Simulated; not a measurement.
## Polarisability and absorbance of two-dimensional TaVTe2N2 (model structure)

Wanted: the polarisability per area and the absorbance of a TaVTe2N2 (model structure) sheet. The structure is a model built here, which may or may not match a known phase.

Method: DFT, PBE+U, plane-wave PAW, default files, scalar-relativistic, independent-particle optical response without local fields.

## Step 1: Set-up

The cell holds 6 atoms: 1 Ta, 2 Te, 1 V and 2 N. Cell: a = 3.501 Å, b = 3.501 Å, c = 35.011 Å, α = 90.0°, β = 90.0°, γ = 90.0°. The Ta of the upper face replaced by V in a single layer of TaTeN. Vacuum lies along c. The height across the vacuum is the one that the program set for its solve, not the one typed.

## Step 2: Relaxation

Spectra hang on bond lengths, so the cell is first brought to its minimum.

This step: DFT, PBE+U, plane-wave PAW, default files, scalar-relativistic, relaxation.

Contents of input.yaml:

```yaml
crystal:
  lattice:
    - [3.50120048, 0.0, 0.0]
    - [0.0, 3.50120048, 0.0]
    - [0.0, 0.0, 21.72112395]
  atoms:
    - { symbol: Ta, position: [0.0, 0.0, 0.45096769] }
    - { symbol: Te, position: [0.5, 0.5, 0.37096329] }
    - { symbol: Te, position: [0.0, 0.0, 0.62903671] }
    - { symbol: V, position: [0.5, 0.5, 0.54903231], spin: 2.0 }
    - { symbol: "N", position: [0.5, 0.0, 0.5] }
    - { symbol: "N", position: [0.0, 0.5, 0.5] }
  periodic: [true, true, false]
magnetization:
  spin_polarized: true
kpoints:
  mp_grid: { grid: [8, 8, 1] }
scf:
  occupations: { method: fermi_dirac, width: 0.05 }
hamiltonian:
  xc: pbe
  pseudopotentials: { kind: paw }
  hubbard: [{ species: V, l: d, u_eff: 3.25 }]
output:
  forces: true
  stress: true
relax:
  f_tol: 0.02
  max_steps: 50
  cell: {}
```

Launch:

```
> dft run input.yaml --threads 4 --pin off --max-ram 8192MiB --backend cpu --events-out ev --progress --plain --runs-dir out
```

Numbers of over 12 decimals in the logs are rounded to 6 here.

The program printed:

```text
Warning: crystal.periodic: the lattice vector that does not repeat stood 0.000° off the slab's normal, 21.721 Å along it as the deck builds it. The run solves the slab on a vector along the normal, 35.011 Å long, with every atom where it was (on the deck's vector they left 16.12 Å outside them, and the widest stretch free of ions among them is 1.74 Å). A fractional position that the run reports is one of the run's ce [...]
crystal.periodic: the lattice vector that does not repeat stood 0.000° off the slab's normal, 21.721 Å along it as the deck builds it. The run solves the slab on a vector along the normal, 35.011 Å long, with every atom where it was (on the deck's vector they left 16.12 Å outside them, and the widest stretch free of ions among them is 1.74 Å). A fractional position that the run reports is one of the run's cell, which [...]
Ta: projections on atomic orbitals take those of the free atom [Kr 4d10 4f14] 5s2 5p6 5d3 6s2, of charge +0.00 (hamiltonian.pseudopotentials.projection_atoms); the dataset's partial waves leave at most 6.0e-5 of an orbital's norm unspanned inside its sphere
Te: projections on atomic orbitals take those of the free atom [Kr] 4d10 5s2 5p4, of charge +0.00 (hamiltonian.pseudopotentials.projection_atoms); the dataset's partial waves leave at most 7.8e-6 of an orbital's norm unspanned inside its sphere
V: projections on atomic orbitals take those of the free atom [Ne] 3s2 3p6 3d3 4s2, of charge +0.00 (hamiltonian.pseudopotentials.projection_atoms); the dataset's partial waves leave at most 5.8e-7 of an orbital's norm unspanned inside its sphere
N: projections on atomic orbitals take those of the free atom [He] 2s2 2p3, of charge +0.00 (hamiltonian.pseudopotentials.projection_atoms); the dataset's partial waves leave at most 9.3e-9 of an orbital's norm unspanned inside its sphere
Engine: dft, x86_64-unknown-linux-gnu
Pseudopotentials: kind: paw
Pseudopotential: Ta, paw, valence charge 13, recommended cutoff 420 eV (normal), Ta.paw
Pseudopotential: Te, paw, valence charge 16, recommended cutoff 420 eV (normal), Te.paw
Pseudopotential: V, paw, valence charge 13, recommended cutoff 420 eV (normal), V.paw
Pseudopotential: N, paw, valence charge 5, recommended cutoff 420 eV (normal), N.paw
Functional definition: PBE
  parameter kappa = 0.804
  parameter beta = 0.066725
  exchange = pbe_x(kappa = kappa, mu = beta*pi^2/3)
  correlation = pbe_c(beta = beta)
Crystal: 6 atoms, lattice volume = 429.183 Å³
Basis set: ecut = 420 eV, 8353 PW (Γ), exchange–correlation on 48×48×480 points (8 copies of the dense FFT grid, shifted against one another)
Bands: 42, of which v1, the nominal top of the filled ones, is band 34 counted from 1 (33 counted from 0)
Symmetry: 8 space group operations
Space group: P4mm (ITA 99), of the structure as read, at distance tolerance 7.5e-5 Å
Magnetic group: BNS 99.163 (UNI 823), of the structure as read, at distance tolerance 7.5e-5 Å
k-points: 15 of 64
Non-local potential: Ta, projectors of the file, l = 0: 3, l = 1: 2, l = 2: 2, l = 3: 1
Non-local potential: Te, projectors of the file, l = 0: 2, l = 1: 2, l = 2: 2, l = 3: 2
Non-local potential: V, projectors of the file, l = 0: 3, l = 1: 2, l = 2: 3, l = 3: 1
Non-local potential: N, projectors of the file, l = 0: 2, l = 1: 2, l = 2: 1
PAW form: soft (Blöchl's): semilocal exchange-correlation on the pseudo side does not see the compensation charge
PAW one-centre angular grid: Ta, 590 points (default); XC on 64 Gauss nodes
PAW one-centre angular grid: Te, 590 points (default); XC on 64 Gauss nodes
PAW one-centre angular grid: V, 590 points (default); XC on 64 Gauss nodes
PAW one-centre angular grid: N, 110 points (default); XC on 64 Gauss nodes
Initial density: superposition of atomic densities (neutral atoms: chi_scale 0, normalization atom)
Starting moments: Σ|m| = 2 μB on 1 of 6 sites
Initial wavefunctions: pseudopotential atomic-orbital guess
Functional: x = pbe(κ = 0.804, μ = 0.219515), c = pbe(β = 0.066725)
SCF iter   1: F=—  HF=-27579.234106 eV  |F-HF|=—  |Δ(HF+E_count)|=         —  Δρ=3.62e-2 (↑3.40e-2 ↓3.62e-2)  dr2=3.96e1  dr2_m=9.98e-2  M=1.778 μB ∫|m|=2.388 μB  β_m=1.00  ethr=3.10e-3  ⟨swp⟩=13.3  Hψ=7899  notcnv=0
preconditioner: auto → none  [metal: Δε(μ)=0.061 eV  Ē_g=9.233 eV  σ=0.050 eV  W_gap=0.29  n_scr=66 (ndim 8)  ℏωp=10.1 eV  f_vac=0.724  D(μ)=2.03/eV (n_scr^D=10)  sad-step TF]
SCF iter   2: F=—  HF=-27573.554540 eV  |F-HF|=—  |Δ(HF+E_count)|=    5.68e0  Δρ=1.51e-2 (↑1.51e-2 ↓1.37e-2)  dr2=1.36e1  dr2_m=9.70e-2  M=1.796 μB ∫|m|=2.872 μB  β_m=1.00  ethr=3.10e-3  ⟨swp⟩=4.1  Hψ=3037  notcnv=0  defer=30
SCF iter   3: F=—  HF=-27577.122256 eV  |F-HF|=—  |Δ(HF+E_count)|=    3.57e0  Δρ=5.34e-2 (↑5.34e-2 ↓1.66e-2)  dr2=6.40e1  dr2_m=2.17e0  M=0.389 μB ∫|m|=0.983 μB  β_m=0.30  ethr=3.10e-3  ⟨swp⟩=7.2  Hψ=3807  notcnv=0  defer=53
SCF iter   4: F=—  HF=-27572.614348 eV  |F-HF|=—  |Δ(HF+E_count)|=    4.51e0  Δρ=1.06e-2 (↑1.06e-2 ↓8.17e-3)  dr2=2.32e1  dr2_m=3.16e-2  M=1.349 μB ∫|m|=2.517 μB  β_m=1.00  ethr=3.10e-3  ⟨swp⟩=5.1  Hψ=3395  notcnv=0  defer=54
SCF iter   5: F=—  HF=-27572.162589 eV  |F-HF|=—  |Δ(HF+E_count)|=   4.52e-1  Δρ=6.74e-3 (↑6.74e-3 ↓6.30e-3)  dr2=4.90e0  dr2_m=6.30e-3  M=1.499 μB ∫|m|=2.494 μB  β_m=1.00  ethr=3.10e-3  ⟨swp⟩=4.8  Hψ=2551  notcnv=0  defer=52
SCF iter   6: F=—  HF=-27572.053517 eV  |F-HF|=—  |Δ(HF+E_count)|=   1.09e-1  Δρ=4.02e-3 (↑4.02e-3 ↓2.81e-3)  dr2=4.62e-1  dr2_m=5.30e-3  M=1.498 μB ∫|m|=2.466 μB  β_m=0.30  ethr=3.10e-3  ⟨swp⟩=3.3  Hψ=2027  notcnv=0  defer=51
SCF iter   7: F=—  HF=-27572.055662 eV  |F-HF|=—  |Δ(HF+E_count)|=   2.15e-3  Δρ=1.83e-3 (↑1.83e-3 ↓1.13e-3)  dr2=1.53e-1  dr2_m=1.45e-3  M=1.511 μB ∫|m|=2.505 μB  β_m=1.00  ethr=6.79e-4  ⟨swp⟩=3.5  Hψ=2246  notcnv=0  defer=55
SCF iter   8: F=—  HF=-27572.079171 eV  |F-HF|=—  |Δ(HF+E_count)|=   2.35e-2  Δρ=1.20e-3 (↑1.20e-3 ↓6.67e-4)  dr2=4.91e-2  dr2_m=1.78e-3  M=1.415 μB ∫|m|=2.462 μB  β_m=0.30  ethr=2.25e-4  ⟨swp⟩=3.5  Hψ=2048  notcnv=0  defer=55
SCF iter   9: F=—  HF=-27572.094474 eV  |F-HF|=—  |Δ(HF+E_count)|=   1.53e-2  Δρ=6.47e-4 (↑6.47e-4 ↓4.01e-4)  dr2=3.45e-3  dr2_m=6.07e-4  M=1.438 μB ∫|m|=2.467 μB  β_m=1.00  ethr=7.23e-5  ⟨swp⟩=2.1  Hψ=1718  notcnv=0  defer=55
SCF iter  10: F=—  HF=-27572.105390 eV  |F-HF|=—  |Δ(HF+E_count)|=   1.09e-2  Δρ=4.32e-4 (↑4.32e-4 ↓1.55e-4)  dr2=1.64e-3  dr2_m=1.44e-4  M=1.425 μB ∫|m|=2.452 μB  β_m=0.30  ethr=5.08e-6  ⟨swp⟩=2.7  Hψ=2245  notcnv=0  defer=55
[...]
cell:  # Å, volume = 434.9738 Å³
    - [3.524743, 0, 0]
    - [0, 3.524743, 0.0]
    - [0, 0.0, 35.011289]
  atoms:
    - { symbol: Ta, position: [0, 0, 0.281631] }
    - { symbol: Te, position: [0.5, 0.5, 0.223899] }
    - { symbol: Te, position: [0, 0, 0.398440] }
    - { symbol: V, position: [0.5, 0.5, 0.338689] }
    - { symbol: N, position: [0.5, 0, 0.309276] }
    - { symbol: N, position: [0, 0.5, 0.309276] }
--- Search for a lower minimum behind the relaxation: the rows below count on from the relaxation's ---
SCF iter   1: F=—  HF=-27579.394463 eV  |F-HF|=—  |Δ(HF+E_count)|=         —  Δρ=3.57e-2 (↑3.39e-2 ↓3.57e-2)  dr2=4.10e1  dr2_m=1.63e-1  M=2.137 μB ∫|m|=2.706 μB  β_m=1.00  ethr=3.10e-3  ⟨swp⟩=13.7  Hψ=7876  notcnv=0
preconditioner: auto → none  [metal: Δε(μ)=0.023 eV  Ē_g=7.556 eV  σ=0.050 eV  W_gap=0.11  n_scr=66 (ndim 8)  ℏωp=9.4 eV  f_vac=0.711  D(μ)=4.55/eV (n_scr^D=14)  sad-step TF]
[...]
Mixer restart at iter 20: flushing history
spin-set hold released at iteration 20 (site moments' squared step at or under half its running peak, from the soft ceiling on): the magnetisation degrees of freedom join the quasi-Newton model from the next iteration; the mixer history was flushed
SCF iter  21: F=—  HF=-27572.469696 eV  |F-HF|=—  |Δ(HF+E_count)|=   3.11e-3  Δρ=6.49e-4 (↑6.49e-4 ↓4.24e-4)  dr2=1.22e-1  dr2_m=2.67e-4  M=1.710 μB ∫|m|=2.472 μB  β_m=0.17  ethr=8.45e-8  ⟨swp⟩=4.0  Hψ=3194  notcnv=0  defer=43  recentre
[...]
SCF iter  23: F=—  HF=-27572.466824 eV  |F-HF|=—  |Δ(HF+E_count)|=   2.29e-4  Δρ=1.35e-4 (↑1.35e-4 ↓6.78e-5)  dr2=3.06e-4  dr2_m=1.49e-5  M=1.742 μB ∫|m|=2.487 μB  β_m=0.01  ethr=8.45e-8  ⟨swp⟩=3.7  Hψ=2791  notcnv=0  defer=44
SCF iter  24: F=—  HF=-27572.466875 eV  |F-HF|=—  |Δ(HF+E_count)|=   5.16e-5  Δρ=1.30e-4 (↑1.30e-4 ↓5.73e-5)  dr2=3.27e-5  dr2_m=1.57e-5  M=1.743 μB ∫|m|=2.486 μB  β_m=0.04  ethr=8.45e-8  ⟨swp⟩=2.0  Hψ=1454  notcnv=0  defer=44
SCF iter  25: F=—  HF=-27572.467060 eV  |F-HF|=—  |Δ(HF+E_count)|=   1.85e-4  Δρ=1.07e-4 (↑1.07e-4 ↓4.20e-5)  dr2=1.35e-5  dr2_m=1.48e-5  M=1.745 μB ∫|m|=2.483 μB  β_m=0.11  ethr=4.81e-8  ⟨swp⟩=2.9  Hψ=2470  notcnv=0  defer=44
SCF iter  26: F=—  HF=-27572.467238 eV  |F-HF|=—  |Δ(HF+E_count)|=   1.78e-4  Δρ=5.36e-5 (↑5.36e-5 ↓4.63e-5)  dr2=1.77e-5  dr2_m=8.84e-6  M=1.750 μB ∫|m|=2.475 μB  β_m=0.28  ethr=1.99e-8  ⟨swp⟩=3.3  Hψ=2722  notcnv=0  defer=44
SCF iter  27: F=—  HF=-27572.467242 eV  |F-HF|=—  |Δ(HF+E_count)|=   4.39e-6  Δρ=4.00e-5 (↑3.28e-5 ↓4.00e-5)  dr2=1.10e-6  dr2_m=5.03e-6  M=1.751 μB ∫|m|=2.474 μB  β_m=0.39  ethr=1.99e-8  ⟨swp⟩=2.5  Hψ=1870  notcnv=0  defer=44
SCF iter  28: F=—  HF=-27572.467248 eV  |F-HF|=—  |Δ(HF+E_count)|=   5.94e-6  Δρ=2.96e-5 (↑2.96e-5 ↓1.31e-5)  dr2=4.76e-6  dr2_m=1.35e-6  M=1.751 μB ∫|m|=2.473 μB  β_m=0.35  ethr=1.62e-9  ⟨swp⟩=3.7  Hψ=2886  notcnv=0  defer=44
SCF iter  29: F=—  HF=-27572.467249 eV  |F-HF|=—  |Δ(HF+E_count)|=   1.07e-6  Δρ=1.00e-5 (↑6.92e-6 ↓1.00e-5)  dr2=1.75e-6  dr2_m=2.34e-7  M=1.752 μB ∫|m|=2.472 μB  β_m=0.32  ethr=1.62e-9  ⟨swp⟩=3.0  Hψ=2668  notcnv=0  defer=44
SCF iter  30: F=—  HF=-27572.467249 eV  |F-HF|=—  |Δ(HF+E_count)|=   1.71e-8  Δρ=8.62e-6 (↑8.62e-6 ↓5.69e-6)  dr2=2.91e-7  dr2_m=1.80e-7  M=1.752 μB ∫|m|=2.471 μB  β_m=0.37  ethr=1.62e-9  ⟨swp⟩=3.0  Hψ=1933  notcnv=0  defer=44
SCF iter  31: F=—  HF=-27572.467250 eV  |F-HF|=—  |Δ(HF+E_count)|=   8.49e-8  Δρ=5.75e-6 (↑4.40e-6 ↓5.75e-6)  dr2=1.15e-6  dr2_m=6.86e-8  M=1.752 μB ∫|m|=2.471 μB  β_m=0.38  ethr=4.28e-10  ⟨swp⟩=3.0  Hψ=2061  notcnv=0  defer=44
SCF iter  32: F=—  HF=-27572.467250 eV  |F-HF|=—  |Δ(HF+E_count)|=   8.68e-8  Δρ=4.39e-6 (↑4.39e-6 ↓3.51e-6)  dr2=1.80e-6  dr2_m=4.98e-8  M=1.752 μB ∫|m|=2.471 μB  β_m=0.33  ethr=4.28e-10  ⟨swp⟩=3.0  Hψ=1922  notcnv=0  defer=44
SCF iter  33: F=—  HF=-27572.467250 eV  |F-HF|=—  |Δ(HF+E_count)|=   4.33e-8  Δρ=6.73e-6 (↑6.73e-6 ↓2.25e-6)  dr2=1.30e-6  dr2_m=6.09e-8  M=1.752 μB ∫|m|=2.471 μB  β_m=0.24  ethr=4.28e-10  ⟨swp⟩=2.9  Hψ=1815  notcnv=0  defer=44
SCF iter  34: F=—  HF=-27572.467250 eV  |F-HF|=—  |Δ(HF+E_count)|=   1.90e-8  Δρ=4.78e-6 (↑4.78e-6 ↓1.56e-6)  dr2=5.32e-7  dr2_m=3.19e-8  M=1.753 μB ∫|m|=2.471 μB  β_m=0.43  ethr=4.28e-10  ⟨swp⟩=2.0  Hψ=1694  notcnv=0  defer=44
SCF iter  35: F=-27572.467250 eV  HF=-27572.467250 eV  |F-HF|=8.39e-8  |Δ(HF+E_count)|=   8.25e-9  Δρ=1.99e-6 (↑1.99e-6 ↓5.76e-7)  dr2=8.97e-8  dr2_m=4.78e-9  M=1.753 μB ∫|m|=2.471 μB  ethr=1.47e-10  ⟨swp⟩=2.0  Hψ=3472  notcnv=0
SCF 1 converged in 35 iterations: F = -27572.467250 eV  dr2 = 8.97e-8
a single-point calculation of the run's input, under the relaxation's own `scf.mixing.negative_modes` where the relaxation goes by `scf.lower_state_search: light` itself or types `scf.max_iter`, was made at the relaxed geometry, from the atoms, in 35 SCF iterations in all. It converged +0.0 meV from the relaxation's final energy, with moments (0.04, 0.01, -0.15, 1.52, -0.07, -0.07 Bohr magnetons, atom by atom), which does not count as lower, and the relaxation's result stands. No further magnetic order was relaxed to its end, and one can end lower (see `relax.adjacent_minimum`).
SCF converged after 14 iterations
Magnetization: 1.7527 μB (34.8763 up, 33.1237 down)
Absolute magnetization: 2.4719 μB (∫|ρ↑−ρ↓|, with the PAW one-centre terms)
Spin contamination: 0.2324 ħ² per cell (⟨S²⟩ above its minimum at these occupations)
Per-site moments (μB) at R_I (Å): [(0.038034, 0.829394), (0.014658, 1.323704), (-0.150397, 1.342254), (1.523769, 0.841988), (-0.070730, 0.829394), (-0.070730, 0.829394)]
Free energy (F): -27572.467250 eV
Harris-Foulkes:  -27572.467249 eV  (|F-HF|=2.31e-7)
Internal energy: -27572.439531 eV  (E = F + TS)
E sigma→0 (E₀):  -27572.453390 eV
Entropy (-TS):   -0.027719 eV (-4.620 meV/atom)
Fermi energy:    -5.172366 eV
--- Per-component energies (eV) ---
  E_band       = -1958.018791
  E_kinetic    = 1320.575724
  E_local      = -212723.902666  (includes V_loc(G=0)·N_el)
  E_nonlocal   = -557.417438
  E_hartree    = 105920.400755
  E_xc         = -715.153939
  E_vxc        = -726.926965  (∫ρ·V_xc dr)
  E_hubbard    = 2.249575  (on-site DFT+U / exact-exchange correction)
  E_vhub       = -1.223242  (the Hubbard potential's part of the band-sum identity)
  E_paw        = -19089.572000  (= ΣΔE_a)
  E_vpaw       = -1109.925296  (= ΣTr[D̂ρ^β])
  E_aug_tail   = 0.000225  (compensation charges beyond the density's cutoff)
  E_ewald      = 98270.380233
  E_smearing   = -0.027719  (= −TS)
  E_closure    = -0.000000  (closes the sum)
  Σ components = -27572.467250   (vs F -27572.467250, Δ=0.00e0)
--- Forces (eV/Å), atoms counted from 1 ---
  atom   1  Ta    -0.00000000     0.00000000     0.00350727
  atom   2  Te     0.00000000     0.00000000    -0.00602970
  atom   3  Te     0.00000000     0.00000000    -0.00110982
  atom   4  V     -0.00000000     0.00000000     0.01558274
  atom   5  N      0.00000000     0.00000000    -0.00597486
  atom   6  N     -0.00000000     0.00000000    -0.00597486
  max |Σ_I F_I| component: 7.65e-7 eV/Å
--- 2D stress c σ (N/m, compression-positive) ---
        0.040214      -0.000000       0.000000
       -0.000000       0.040214      -0.000000
        0.000000      -0.000000       0.000000
  P = ½ c Tr σ = 0.0402 N/m
--- Relaxed structure (5 steps of the walk, 5 accepted, 1 SCFs on fresh bases) ---
  F+E_penalty+E_count = -27572.46724967 eV   max|allowed force component| = 1.558e-2 eV/Å   (the final SCF, on the basis selected at the relaxed cell)
  cell:  # Å, volume = 434.9738 Å³
    - [3.524743, 0, 0]
    - [0, 3.524743, 0.0]
    - [0, 0.0, 35.011289]
  atoms:
    - { symbol: Ta, position: [0, 0, 0.281631] }
    - { symbol: Te, position: [0.5, 0.5, 0.223899] }
    - { symbol: Te, position: [0, 0, 0.398440] }
    - { symbol: V, position: [0.5, 0.5, 0.338689] }
    - { symbol: N, position: [0.5, 0, 0.309276] }
    - { symbol: N, position: [0, 0.5, 0.309276] }
```

Run time: 2.1 min. Hardware: 4 threads of Intel Xeon Platinum 8559C (Emerald Rapids), shared host; peak memory 1.4 GiB.

With the open boundary the program solves in a cell lengthened to 35.0 Å along the normal; volumes below are of that cell.

Relaxation path:

| step | energy less that of the first step (eV) | largest force component (eV/Å) | volume (Å³) |
| --- | --- | --- | --- |
| 1 | 0.0000 | 1.9500 | 429.18 |
| 2 | -0.2977 | 0.4138 | 432.75 |
| 3 | -0.3358 | 0.1086 | 433.16 |
| 4 | -0.3404 | 0.0302 | 434.33 |
| 5 | -0.3404 | 0.0157 | 434.97 |
| 6* | -0.3425 | 0.0156 | 434.97 |
| 6* | -0.3425 | 0.0156 | 434.97 |

Relaxation steps marked * repeat the geometry before them on a plane-wave basis chosen anew for their cell, so energy and pressure can jump there.

The run keeps the 8 symmetry operations that it works with, so distortions that break them were not tested.

| cell as run | before | after | change |
| --- | --- | --- | --- |
| a (Å) | 3.501 | 3.525 | +0.7 % |
| b (Å) | 3.501 | 3.525 | +0.7 % |

The atoms that moved most (Å, along periodic axes as changes of fractional coordinates times the final cell, across vacuum about the mean position):

| atom | dx | dy | dz | length |
| --- | --- | --- | --- | --- |
| Te3 | 0.000 | 0.000 | 0.287 | 0.287 |
| Te2 | 0.000 | 0.000 | -0.219 | 0.219 |
| V4 | 0.000 | 0.000 | -0.068 | 0.068 |
| Ta1 | 0.000 | 0.000 | 0.065 | 0.065 |
| N5 | 0.000 | 0.000 | -0.032 | 0.032 |
| N6 | 0.000 | 0.000 | -0.032 | 0.032 |

Final coordinates:

```cif
data_structure
_symmetry_space_group_name_H-M 'P 1'
_symmetry_Int_Tables_number 1
_cell_length_a 3.5247
_cell_length_b 3.5247
_cell_length_c 35.0113
_cell_angle_alpha 90.000
_cell_angle_beta 90.000
_cell_angle_gamma 90.000
_cell_volume 434.97
loop_
_atom_site_label
_atom_site_type_symbol
_atom_site_fract_x
_atom_site_fract_y
_atom_site_fract_z
_atom_site_occupancy
Ta1 Ta 0.00000 0.00000 0.28163 1
Te2 Te 0.50000 0.50000 0.22390 1
Te3 Te 0.00000 0.00000 0.39844 1
V4 V 0.50000 0.50000 0.33869 1
N5 N 0.50000 0.00000 0.30928 1
N6 N 0.00000 0.50000 0.30928 1
```

The relaxation ends with a largest force component of 0.016 eV/Å.

[end of part 1 of 2]

[Logs are printed without paths, hosts, clocks, repeated set-up lines and the standing remarks that a program may print on its own settings, such as how far it seeks lower states.]

[Hosts, paths, dates, database ids (printed as entryN), source tags and the programs' standing remarks are cut or masked in the printed files.]
